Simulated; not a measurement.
# Preparing MgV2O6 (C2/m) as a host crystal

Before any defect goes in: MgV2O6 (C2/m) at rest, and how it screens a charge.

Calculated with an electronic-structure code; plane-wave PAW DFT, PBEsol; relaxation of the host's cell and atoms, in the first sound run; inputs show where later runs differ.

## (1) The structure

The structure is monoclinic, space group C2/m (No. 12). The conventional cell has a = 9.767 Å, b = 3.535 Å, c = 7.055 Å, α = 90.00°, β = 106.12°, γ = 90.00°. Nearest to Mg lie 6 O at 2.03 to 2.22 Å. V has 5 O at 1.68 to 2.10 Å nearest. Nearest to O lie 3 V at 1.88 to 2.10 Å. O has 1 V at 1.68 Å and 1 Mg at 2.03 Å nearest. Nearest to O lie 1 V at 1.70 Å and 2 Mg at 2.22 Å. Farther neighbours and most contacts between anions are not listed.

## (2) Host cell relaxation

Cell and atoms are relaxed together, until forces and stress fall under their thresholds.

File cell/input.yaml:

```yaml
crystal:
  lattice:
    - [4.883666, -1.767657, 0.0]
    - [4.883666, 1.767657, 0.0]
    - [-1.958528, 0.0, 6.77819]
  atoms:
    - { symbol: Mg, position: [0.0, 0.0, 0.5] }
    - { symbol: V, position: [0.778655, 0.778655, 0.823387] }
    - { symbol: V, position: [0.221345, 0.221345, 0.176613] }
    - { symbol: O, position: [0.286941, 0.286941, 0.917388] }
    - { symbol: O, position: [0.713059, 0.713059, 0.082612] }
    - { symbol: O, position: [0.076185, 0.076185, 0.259563] }
    - { symbol: O, position: [0.633129, 0.633129, 0.62314] }
    - { symbol: O, position: [0.923815, 0.923815, 0.740437] }
    - { symbol: O, position: [0.366871, 0.366871, 0.37686] }
basis:
  ecutwfc: 420
  xc_grid: 2
hamiltonian:
  xc: pbesol
kpoints:
  mp_grid: { grid: [8, 8, 4] }
scf:
  occupations: { method: fixed }
  max_iter: 100
relax:
  f_tol: 0.005
  max_steps: 60
  cell: {}
output:
  forces: true
  stress: true
checkpoint:
  write: "../cell.run"
  compress: false
  write_wavefunctions: false
  write_every: 100000
```

Command:

```sh
$ dft run input.yaml --threads 2 --pin off --max-ram 3768MiB --backend cpu --events-out ev --progress --plain --runs-dir out
```

Numbers of over 12 decimals in the logs are rounded to 6 here.

Output:

```text
[... repeated set-up lines and file paths are left out, and long positions are rounded to six places ...]
Engine: dft, aarch64-unknown-linux-gnu
Pseudopotentials: kind: paw
Pseudopotential: Mg, paw, valence charge 10, recommended cutoff 420 eV (normal), Mg.paw
Pseudopotential: V, paw, valence charge 13, recommended cutoff 420 eV (normal), V.paw
Pseudopotential: O, paw, valence charge 6, recommended cutoff 420 eV (normal), O.paw
Functional definition: PBEsol
  exchange = pbesol_x
  correlation = pbesol_c
Crystal: 9 atoms, lattice volume = 117.027 Å³
Basis set: ecut = 420 eV, 2285 PW (Γ), exchange–correlation on 72×72×96 points (8 copies of the dense FFT grid, shifted against one another)
Bands: 45, of which v1, the nominal top of the filled ones, is band 36 counted from 1 (35 counted from 0)
Symmetry: 4 space group operations
Space group: C2/m (ITA 12), of the structure as read, at distance tolerance 4.9e-5 Å
k-points: 78 of 256
Non-local potential: Mg, projectors of the file, l = 0: 3, l = 1: 2, l = 2: 1
Non-local potential: V, projectors of the file, l = 0: 3, l = 1: 2, l = 2: 3, l = 3: 1
Non-local potential: O, projectors of the file, l = 0: 2, l = 1: 2, l = 2: 1
PAW form: soft (Blöchl's): semilocal exchange-correlation on the pseudo side does not see the compensation charge
PAW frozen core: Mg, regenerated for the run's functional, and the local potential with it (the file was generated under x = pbe(κ = 0.804, μ = 0.219515), c = pbe(β = 0.066725))
PAW frozen core: V, regenerated for the run's functional, and the local potential with it (the file was generated under x = pbe(κ = 0.804, μ = 0.219515), c = pbe(β = 0.066725))
PAW frozen core: O, regenerated for the run's functional, and the local potential with it (the file was generated under x = pbe(κ = 0.804, μ = 0.219515), c = pbe(β = 0.066725))
PAW one-centre angular grid: Mg, 110 points (default); XC on 64 Gauss nodes
PAW one-centre angular grid: V, 590 points (default); XC on 64 Gauss nodes
PAW one-centre angular grid: O, 110 points (default); XC on 64 Gauss nodes
Initial density: superposition of atomic densities (neutral atoms: chi_scale 0, normalization atom), corrected by the library's trained network
Initial wavefunctions: pseudopotential atomic-orbital guess
Functional: x = pbesol(κ = 0.804, μ = 0.123457), c = pbesol(β = 0.046)
SCF iter   1: F=—  HF=-11054.635739 eV  |F-HF|=—  |Δ(HF+E_count)|=         —  Δρ=1.82e-2  dr2=3.86e-1  ethr=1.77e-3  ⟨swp⟩=4.5  Hψ=12218  notcnv=0  defer=327
preconditioner: auto → Resta (q_TF=auto, 2.516 Å⁻¹)  ε∞=7.2  [insulator: Δε(μ)=2.375 eV  Ē_g=9.567 eV  n_scr=24 (ndim 8)  ℏωp=23.8 eV  f_vac=0.145  ε∞_Penn≈7.2]
SCF iter   2: F=—  HF=-11054.630276 eV  |F-HF|=—  |Δ(HF+E_count)|=   5.46e-3  Δρ=1.88e-2  dr2=4.72e-1  ethr=5.36e-4  ⟨swp⟩=2.1  Hψ=5630  notcnv=0  defer=501
SCF iter   3: F=—  HF=-11054.577709 eV  |F-HF|=—  |Δ(HF+E_count)|=   5.26e-2  Δρ=3.41e-3  dr2=1.01e-2  ethr=5.36e-4  ⟨swp⟩=2.0  Hψ=4878  notcnv=0  defer=488
SCF iter   4: F=—  HF=-11054.576009 eV  |F-HF|=—  |Δ(HF+E_count)|=   1.70e-3  Δρ=1.12e-3  dr2=1.56e-3  ethr=1.40e-5  ⟨swp⟩=2.0  Hψ=5057  notcnv=0  defer=468
automatic band count: iteration 4 solves 44 bands in place of 45: the levels show a gap, and the empty bands left out lie too high to hold charge; the band table lists the bands solved (type scf.n_extra_bands for more)
SCF iter   5: F=—  HF=-11054.576005 eV  |F-HF|=—  |Δ(HF+E_count)|=   3.91e-6  Δρ=5.88e-4  dr2=3.26e-4  ethr=2.17e-6  ⟨swp⟩=2.0  Hψ=4340  notcnv=0  defer=343
SCF iter   6: F=—  HF=-11054.576093 eV  |F-HF|=—  |Δ(HF+E_count)|=   8.80e-5  Δρ=1.38e-4  dr2=2.89e-5  ethr=4.53e-7  ⟨swp⟩=2.0  Hψ=4719  notcnv=0  defer=417
SCF iter   7: F=—  HF=-11054.576064 eV  |F-HF|=—  |Δ(HF+E_count)|=   2.92e-5  Δρ=1.42e-4  dr2=2.24e-5  ethr=4.02e-8  ⟨swp⟩=2.0  Hψ=5288  notcnv=0  defer=110
SCF iter   8: F=—  HF=-11054.576064 eV  |F-HF|=—  |Δ(HF+E_count)|=   3.04e-7  Δρ=5.00e-5  dr2=3.75e-6  ethr=3.11e-8  ⟨swp⟩=2.0  Hψ=5186  notcnv=0  defer=110
SCF iter   9: F=—  HF=-11054.576064 eV  |F-HF|=—  |Δ(HF+E_count)|=   2.71e-7  Δρ=1.53e-5  dr2=3.04e-7  ethr=5.21e-9  ⟨swp⟩=2.1  Hψ=4480  notcnv=0  defer=110
SCF iter  10: F=-11054.576064 eV  HF=-11054.576064 eV  |F-HF|=7.51e-9  |Δ(HF+E_count)|=   1.40e-7  Δρ=3.07e-6  dr2=1.73e-8  ethr=1.39e-10  ⟨swp⟩=4.0  Hψ=11225  notcnv=0
SCF 1 converged in 10 iterations: F = -11054.576064 eV  dr2 = 1.73e-8
  greatest PAW one-centre occupation: 1.000 electrons in one spin orbital (limit 2), on the Mg atom at site 0 (counted from 0), in its partial waves of l = 0
relax step   1: F+E_penalty+E_count = -11054.57606394 eV  Δ(F+E_penalty+E_count) = +0.000e0 eV  max|allowed force component| = 1.221e0 eV/Å  Δτ_max = 0.0000 Å  P = -8.741 GPa  Ω = 117.027 Å³  (10 SCF iters, dr2 threshold 1.00e-7 eV, accepted)
[... the SCF cycles and remarks between the steps are left out from here to the last step ...]
relax step   2: F+E_penalty+E_count = -11054.74774922 eV  Δ(F+E_penalty+E_count) = -1.717e-1 eV  max|allowed force component| = 4.702e-1 eV/Å  Δτ_max = 0.0152 Å  P = -3.425 GPa  Ω = 113.314 Å³  energy of the carried Pulay correction = +1.546e-2 eV  (9 SCF iters, dr2 threshold 9.00e-7 eV, accepted)
relax step   3: F+E_penalty+E_count = -11054.78367626 eV  Δ(F+E_penalty+E_count) = -3.593e-2 eV  max|allowed force component| = 4.940e-2 eV/Å  Δτ_max = 0.0114 Å  P = +0.294 GPa  Ω = 110.906 Å³  energy of the carried Pulay correction = +2.576e-2 eV  (8 SCF iters, dr2 threshold 9.00e-7 eV, accepted)
relax step   4: F+E_penalty+E_count = -11054.78604729 eV  Δ(F+E_penalty+E_count) = -2.371e-3 eV  max|allowed force component| = 3.239e-2 eV/Å  Δτ_max = 0.0173 Å  P = +0.034 GPa  Ω = 110.767 Å³  energy of the carried Pulay correction = +2.636e-2 eV  (7 SCF iters, dr2 threshold 3.83e-7 eV, accepted)
relax step   5: F+E_penalty+E_count = -11054.78956850 eV  Δ(F+E_penalty+E_count) = -3.521e-3 eV  max|allowed force component| = 3.898e-2 eV/Å  Δτ_max = 0.0341 Å  P = -0.222 GPa  Ω = 110.324 Å³  energy of the carried Pulay correction = +2.828e-2 eV  (8 SCF iters, dr2 threshold 1.26e-7 eV, accepted)
relax step   6: F+E_penalty+E_count = -11054.79011239 eV  Δ(F+E_penalty+E_count) = -5.439e-4 eV  max|allowed force component| = 3.417e-2 eV/Å  Δτ_max = 0.0245 Å  P = -0.078 GPa  Ω = 110.561 Å³  energy of the carried Pulay correction = +2.725e-2 eV  (7 SCF iters, dr2 threshold 5.00e-7 eV, accepted)
relax step   7: F+E_penalty+E_count = -11054.78678595 eV  Δ(F+E_penalty+E_count) = +3.326e-3 eV  max|allowed force component| = 6.094e-2 eV/Å  Δτ_max = 0.1128 Å  P = +0.153 GPa  Ω = 112.216 Å³  energy of the carried Pulay correction = +2.013e-2 eV  (10 SCF iters, dr2 threshold 9.88e-8 eV, accepted)
relax step   8: F+E_penalty+E_count = -11054.78247199 eV  Δ(F+E_penalty+E_count) = +4.314e-3 eV  max|allowed force component| = 1.024e-1 eV/Å  Δτ_max = 0.0754 Å  P = +0.052 GPa  Ω = 113.936 Å³  energy of the carried Pulay correction = +1.284e-2 eV  (9 SCF iters, dr2 threshold 8.83e-7 eV, accepted)
relax step   9: F+E_penalty+E_count = -11054.77931529 eV  Δ(F+E_penalty+E_count) = +3.157e-3 eV  max|allowed force component| = 6.478e-2 eV/Å  Δτ_max = 0.0671 Å  P = -0.026 GPa  Ω = 115.296 Å³  energy of the carried Pulay correction = +7.149e-3 eV  (9 SCF iters, dr2 threshold 9.00e-7 eV, accepted)
relax step  10: F+E_penalty+E_count = -11054.77373021 eV  Δ(F+E_penalty+E_count) = +5.585e-3 eV  max|allowed force component| = 1.739e-1 eV/Å  Δτ_max = 0.0721 Å  P = -0.462 GPa  Ω = 116.002 Å³  energy of the carried Pulay correction = +4.222e-3 eV  (9 SCF iters, dr2 threshold 2.62e-7 eV, rejected (line search))
relax step  11: F+E_penalty+E_count = -11054.78147819 eV  Δ(F+E_penalty+E_count) = -2.163e-3 eV  max|allowed force component| = 2.508e-2 eV/Å  Δτ_max = 0.0360 Å  P = +0.009 GPa  Ω = 115.022 Å³  energy of the carried Pulay correction = +8.287e-3 eV  (12 SCF iters, accepted)
relax step  12: F+E_penalty+E_count = -11054.78129753 eV  Δ(F+E_penalty+E_count) = +1.807e-4 eV  max|allowed force component| = 1.465e-2 eV/Å  Δτ_max = 0.0065 Å  P = +0.060 GPa  Ω = 115.081 Å³  energy of the carried Pulay correction = +8.042e-3 eV  (7 SCF iters, dr2 threshold 3.93e-8 eV, accepted)
relax step  13: F+E_penalty+E_count = -11054.78113862 eV  Δ(F+E_penalty+E_count) = +1.589e-4 eV  max|allowed force component| = 9.620e-3 eV/Å  Δτ_max = 0.0049 Å  P = -0.023 GPa  Ω = 115.134 Å³  energy of the carried Pulay correction = +7.821e-3 eV  (6 SCF iters, dr2 threshold 3.09e-8 eV, accepted)
relax step  14: F+E_penalty+E_count = -11054.78101518 eV  Δ(F+E_penalty+E_count) = +1.234e-4 eV  max|allowed force component| = 3.937e-3 eV/Å  Δτ_max = 0.0027 Å  P = +0.007 GPa  Ω = 115.165 Å³  energy of the carried Pulay correction = +7.691e-3 eV  (7 SCF iters, dr2 threshold 5.78e-9 eV, accepted)
relax step  15: F+E_penalty+E_count = -11054.78135936 eV  Δ(F+E_penalty+E_count) = -3.442e-4 eV  max|allowed force component| = 4.837e-3 eV/Å  Δτ_max = 0.0000 Å  P = -0.012 GPa  Ω = 115.165 Å³  stress off target by 3.32e-1 GPa  SCF on the basis re-selected at this cell (its energy is not comparable with the rows above)  (8 SCF iters)
relax step  16: F+E_penalty+E_count = -11054.77933564 eV  Δ(F+E_penalty+E_count) = +2.024e-3 eV  max|allowed force component| = 1.152e-1 eV/Å  Δτ_max = 0.0921 Å  P = -0.222 GPa  Ω = 116.072 Å³  energy of the carried Pulay correction = -3.824e-3 eV  (9 SCF iters, dr2 threshold 2.75e-7 eV, accepted)
relax step  17: F+E_penalty+E_count = -11054.78065649 eV  Δ(F+E_penalty+E_count) = -1.321e-3 eV  max|allowed force component| = 5.045e-2 eV/Å  Δτ_max = 0.0118 Å  P = +0.133 GPa  Ω = 116.134 Å³  energy of the carried Pulay correction = -4.112e-3 eV  (6 SCF iters, dr2 threshold 8.29e-7 eV, accepted)
relax step  18: F+E_penalty+E_count = -11054.78004207 eV  Δ(F+E_penalty+E_count) = +6.144e-4 eV  max|allowed force component| = 1.317e-2 eV/Å  Δτ_max = 0.0311 Å  P = -0.024 GPa  Ω = 116.398 Å³  energy of the carried Pulay correction = -5.227e-3 eV  (8 SCF iters, dr2 threshold 1.59e-7 eV, accepted)
relax step  19: F+E_penalty+E_count = -11054.77974924 eV  Δ(F+E_penalty+E_count) = +2.928e-4 eV  max|allowed force component| = 1.055e-2 eV/Å  Δτ_max = 0.0125 Å  P = -0.037 GPa  Ω = 116.476 Å³  energy of the carried Pulay correction = -5.570e-3 eV  (9 SCF iters, dr2 threshold 1.08e-8 eV, accepted)
relax step  20: F+E_penalty+E_count = -11054.77982713 eV  Δ(F+E_penalty+E_count) = -7.790e-5 eV  max|allowed force component| = 1.879e-3 eV/Å  Δτ_max = 0.0014 Å  P = +0.007 GPa  Ω = 116.463 Å³  energy of the carried Pulay correction = -5.515e-3 eV  (6 SCF iters, dr2 threshold 9.37e-9 eV, accepted)
relax step  21: F+E_penalty+E_count = -11054.78814155 eV  Δ(F+E_penalty+E_count) = -8.314e-3 eV  max|allowed force component| = 2.277e-3 eV/Å  Δτ_max = 0.0000 Å  P = +0.116 GPa  Ω = 116.463 Å³  stress off target by 3.36e-1 GPa  SCF on the basis re-selected at this cell (its energy is not comparable with the rows above)  (8 SCF iters)
relax step  22: F+E_penalty+E_count = -11054.78765199 eV  Δ(F+E_penalty+E_count) = +4.896e-4 eV  max|allowed force component| = 2.753e-2 eV/Å  Δτ_max = 0.0340 Å  P = +0.147 GPa  Ω = 116.904 Å³  energy of the carried Pulay correction = -1.879e-3 eV  (8 SCF iters, dr2 threshold 2.83e-7 eV, accepted)
relax step  23: F+E_penalty+E_count = -11054.78560749 eV  Δ(F+E_penalty+E_count) = +2.044e-3 eV  max|allowed force component| = 3.664e-2 eV/Å  Δτ_max = 0.0394 Å  P = -0.093 GPa  Ω = 117.490 Å³  energy of the carried Pulay correction = -4.441e-3 eV  (9 SCF iters, dr2 threshold 1.42e-7 eV, accepted)
relax step  24: F+E_penalty+E_count = -11054.78496925 eV  Δ(F+E_penalty+E_count) = +6.382e-4 eV  max|allowed force component| = 1.314e-2 eV/Å  Δτ_max = 0.0086 Å  P = -0.026 GPa  Ω = 117.660 Å³  energy of the carried Pulay correction = -5.181e-3 eV  (8 SCF iters, dr2 threshold 8.39e-8 eV, accepted)
relax step  25: F+E_penalty+E_count = -11054.78536067 eV  Δ(F+E_penalty+E_count) = -3.914e-4 eV  max|allowed force component| = 1.117e-2 eV/Å  Δτ_max = 0.0032 Å  P = +0.013 GPa  Ω = 117.589 Å³  energy of the carried Pulay correction = -4.868e-3 eV  (7 SCF iters, dr2 threshold 1.83e-8 eV, accepted)
relax step  26: F+E_penalty+E_count = -11054.78528468 eV  Δ(F+E_penalty+E_count) = +7.598e-5 eV  max|allowed force component| = 3.075e-3 eV/Å  Δτ_max = 0.0012 Å  P = +0.002 GPa  Ω = 117.609 Å³  energy of the carried Pulay correction = -4.963e-3 eV  (7 SCF iters, dr2 threshold 7.80e-9 eV, accepted)
relax step  27: F+E_penalty+E_count = -11054.79138135 eV  Δ(F+E_penalty+E_count) = -6.097e-3 eV  max|allowed force component| = 2.616e-3 eV/Å  Δτ_max = 0.0000 Å  P = +0.034 GPa  Ω = 117.609 Å³  stress off target by 1.58e-1 GPa  SCF on the basis re-selected at this cell (its energy is not comparable with the rows above)  (8 SCF iters)
relax step  28: F+E_penalty+E_count = -11054.79018696 eV  Δ(F+E_penalty+E_count) = +1.194e-3 eV  max|allowed force component| = 2.904e-2 eV/Å  Δτ_max = 0.0442 Å  P = +0.082 GPa  Ω = 118.026 Å³  energy of the carried Pulay correction = -1.756e-3 eV  (9 SCF iters, dr2 threshold 6.28e-8 eV, accepted)
relax step  29: F+E_penalty+E_count = -11054.78981752 eV  Δ(F+E_penalty+E_count) = +3.694e-4 eV  max|allowed force component| = 3.384e-2 eV/Å  Δτ_max = 0.0033 Å  P = -0.102 GPa  Ω = 118.128 Å³  energy of the carried Pulay correction = -2.179e-3 eV  (8 SCF iters, dr2 threshold 5.27e-8 eV, accepted)
relax step  30: F+E_penalty+E_count = -11054.79003509 eV  Δ(F+E_penalty+E_count) = -2.176e-4 eV  max|allowed force component| = 6.818e-3 eV/Å  Δτ_max = 0.0035 Å  P = +0.013 GPa  Ω = 118.091 Å³  energy of the carried Pulay correction = -2.023e-3 eV  (7 SCF iters, dr2 threshold 7.16e-8 eV, accepted)
relax step  31: F+E_penalty+E_count = -11054.78994134 eV  Δ(F+E_penalty+E_count) = +9.374e-5 eV  max|allowed force component| = 1.359e-3 eV/Å  Δτ_max = 0.0013 Å  P = +0.000 GPa  Ω = 118.115 Å³  energy of the carried Pulay correction = -2.122e-3 eV  (7 SCF iters, dr2 threshold 2.90e-9 eV, accepted)
relax step  32: F+E_penalty+E_count = -11054.79232825 eV  Δ(F+E_penalty+E_count) = -2.387e-3 eV  max|allowed force component| = 1.400e-3 eV/Å  Δτ_max = 0.0000 Å  P = +0.010 GPa  Ω = 118.115 Å³  stress off target by 9.09e-2 GPa  SCF on the basis re-selected at this cell (its energy is not comparable with the rows above)  (7 SCF iters)
relax step  33: F+E_penalty+E_count = -11054.79197571 eV  Δ(F+E_penalty+E_count) = +3.525e-4 eV  max|allowed force component| = 7.897e-3 eV/Å  Δτ_max = 0.0127 Å  P = +0.038 GPa  Ω = 118.232 Å³  energy of the carried Pulay correction = -4.977e-4 eV  (9 SCF iters, dr2 threshold 2.07e-8 eV, accepted)
relax step  34: F+E_penalty+E_count = -11054.79149866 eV  Δ(F+E_penalty+E_count) = +4.771e-4 eV  max|allowed force component| = 1.720e-2 eV/Å  Δτ_max = 0.0088 Å  P = -0.017 GPa  Ω = 118.353 Å³  energy of the carried Pulay correction = -9.977e-4 eV  (8 SCF iters, dr2 threshold 2.54e-8 eV, accepted)
relax step  35: F+E_penalty+E_count = -11054.79156368 eV  Δ(F+E_penalty+E_count) = -6.503e-5 eV  max|allowed force component| = 1.839e-3 eV/Å  Δτ_max = 0.0022 Å  P = +0.002 GPa  Ω = 118.342 Å³  energy of the carried Pulay correction = -9.521e-4 eV  (7 SCF iters, dr2 threshold 1.85e-8 eV, accepted)
iter 1 solved again at ethr=1.04e-8 eV; its pass at ethr=3.10e-3 eV (dr2=7.49e-6 eV) is discarded
SCF iter   1: F=—  HF=-11054.792536 eV  |F-HF|=—  |Δ(HF+E_count)|=         —  Δρ=7.03e-5  dr2=3.28e-7  ethr=1.04e-8  ⟨swp⟩=4.1  Hψ=22167  notcnv=0  defer=546
SCF iter   2: F=—  HF=-11054.792659 eV  |F-HF|=—  |Δ(HF+E_count)|=   1.23e-4  Δρ=3.57e-5  dr2=9.52e-8  ethr=4.56e-10  ⟨swp⟩=2.0  Hψ=6043  notcnv=0  defer=245
SCF iter   3: F=—  HF=-11054.792692 eV  |F-HF|=—  |Δ(HF+E_count)|=   3.31e-5  Δρ=1.34e-5  dr2=2.02e-7  ethr=1.32e-10  ⟨swp⟩=2.0  Hψ=5185  notcnv=0  defer=245
SCF iter   4: F=—  HF=-11054.792692 eV  |F-HF|=—  |Δ(HF+E_count)|=   7.21e-7  Δρ=2.81e-6  dr2=6.28e-9  ethr=1.32e-10  ⟨swp⟩=2.1  Hψ=4649  notcnv=0  defer=245
SCF iter   5: F=—  HF=-11054.792693 eV  |F-HF|=—  |Δ(HF+E_count)|=   7.04e-8  Δρ=5.27e-7  dr2=3.14e-10  ethr=8.72e-12  ⟨swp⟩=2.0  Hψ=4285  notcnv=0  defer=245
SCF iter   6: F=—  HF=-11054.792693 eV  |F-HF|=—  |Δ(HF+E_count)|=  4.53e-10  Δρ=3.16e-7  dr2=1.50e-10  ethr=1.00e-12  ⟨swp⟩=4.0  Hψ=11751  notcnv=0
SCF iter   7: F=-11054.792693 eV  HF=-11054.792693 eV  |F-HF|=2.36e-11  |Δ(HF+E_count)|=  2.46e-10  Δρ=9.55e-8  dr2=1.49e-11  ethr=1.00e-12  ⟨swp⟩=4.0  Hψ=10841  notcnv=0
SCF 36 converged in 7 iterations: F = -11054.792693 eV  dr2 = 1.49e-11
relax step  36: F+E_penalty+E_count = -11054.79269256 eV  Δ(F+E_penalty+E_count) = -1.129e-3 eV  max|allowed force component| = 1.886e-3 eV/Å  Δτ_max = 0.0000 Å  P = +0.005 GPa  Ω = 118.342 Å³  stress off target by 4.33e-2 GPa  SCF on the basis re-selected at this cell (its energy is not comparable with the rows above)  (7 SCF iters)
basis re-selected at this cell: Δ(F+E_penalty+E_count) = -1.129e-3 eV, ΔP = +0.003 GPa vs the last step (what re-selecting the basis moved, of the pressure what is left beyond the Pulay correction that the steps carried, after the strain that the cell walked [...]
SCF converged after 7 iterations
Free energy (F): -11054.792693 eV
Harris-Foulkes:  -11054.792693 eV  (|F-HF|=2.36e-11)
Internal energy: -11054.792693 eV  (E = F + TS)
E sigma→0 (E₀):  -11054.792693 eV
Fermi energy:    4.069210 eV
--- Per-component energies (eV) ---
  E_band       = -1079.557312
  E_kinetic    = 1796.351312
  E_local      = -7805.365985  (includes V_loc(G=0)·N_el)
  E_nonlocal   = 286.201720
  E_hartree    = 3097.006217
  E_xc         = -723.048153
  E_vxc        = -925.333336  (∫ρ·V_xc dr)
  E_paw        = -3361.601812  (= ΣΔE_a)
  E_vpaw       = -625.438610  (= ΣTr[D̂ρ^β])
  E_aug_tail   = 0.015088  (compensation charges beyond the density's cutoff)
  E_ewald      = -4344.921028
  E_core_change = 0.569948  (= ΣΔE_core)
  E_smearing   = -0.000000  (= −TS)
  E_closure    = -0.000000  (closes the sum)
  Σ components = -11054.792693   (vs F -11054.792693, Δ=0.00e0)
--- Forces (eV/Å), atoms counted from 1 ---
  atom   1  Mg     0.00000000     0.00000000     0.00000000
  atom   2  V     -0.00016345    -0.00000000     0.00150474
  atom   3  V      0.00016345     0.00000000    -0.00150474
  atom   4  O      0.00010053     0.00000000     0.00188614
  atom   5  O     -0.00010053    -0.00000000    -0.00188614
  atom   6  O     -0.00124311     0.00000000     0.00149830
  atom   7  O     -0.00076871    -0.00000000    -0.00038756
  atom   8  O      0.00124311    -0.00000000    -0.00149830
  atom   9  O      0.00076871     0.00000000     0.00038756
  max |Σ_I F_I| component: 2.17e-19 eV/Å
--- Stress (GPa, compression-positive) ---
        0.021125      -0.000000       0.027276
       -0.000000      -0.016379       0.000000
        0.027277       0.000000       0.009830
  P = ⅓ Tr σ = 0.0049 GPa (0.049 kbar)
--- Relaxed structure (31 steps of the walk, 30 accepted, 5 SCFs on fresh bases) ---
  F+E_penalty+E_count = -11054.79269256 eV   max|allowed force component| = 1.886e-3 eV/Å   (the final SCF, on the basis selected at the relaxed cell)
  cell:  # Å, volume = 118.3424 Å³
    - [4.923655, -1.733792, 0.342594]
    - [4.923655, 1.733792, 0.342594]
    - [-1.499068, 0.0, 6.827174]
  atoms:
    - { symbol: Mg, position: [-1.3877787807814457e-17, -1.3877787807814457e-17, 0.500000] }
    - { symbol: V, position: [0.744836, 0.744836, 0.810132] }
    - { symbol: V, position: [0.255164, 0.255164, 0.189868] }
    - { symbol: O, position: [0.222790, 0.222790, 0.893615] }
    - { symbol: O, position: [0.777210, 0.777210, 0.106385] }
    - { symbol: O, position: [0.111522, 0.111522, 0.278690] }
    - { symbol: O, position: [0.615069, 0.615069, 0.625595] }
    - { symbol: O, position: [0.888478, 0.888478, 0.721310] }
    - { symbol: O, position: [0.384931, 0.384931, 0.374405] }
```

The job ended after 6.4 min (2 threads of Arm Neoverse V1, shared host; peak memory 0.62 GiB; 13 min of CPU time).

[end of part 1 of 2]

[Logs are printed without paths, hosts, clocks, repeated set-up lines and the standing remarks that a program may print on its own settings, such as how far it seeks lower states.]

[Hosts, paths, dates, database ids (printed as entryN), source tags and the programs' standing remarks are cut or masked in the printed files.]

[Runs of the host that timed out are not shown.]

[For some hosts the program warned that the k-mesh of the response run may be too coarse for force constants and the static dielectric constant; such warnings are not always shown.]
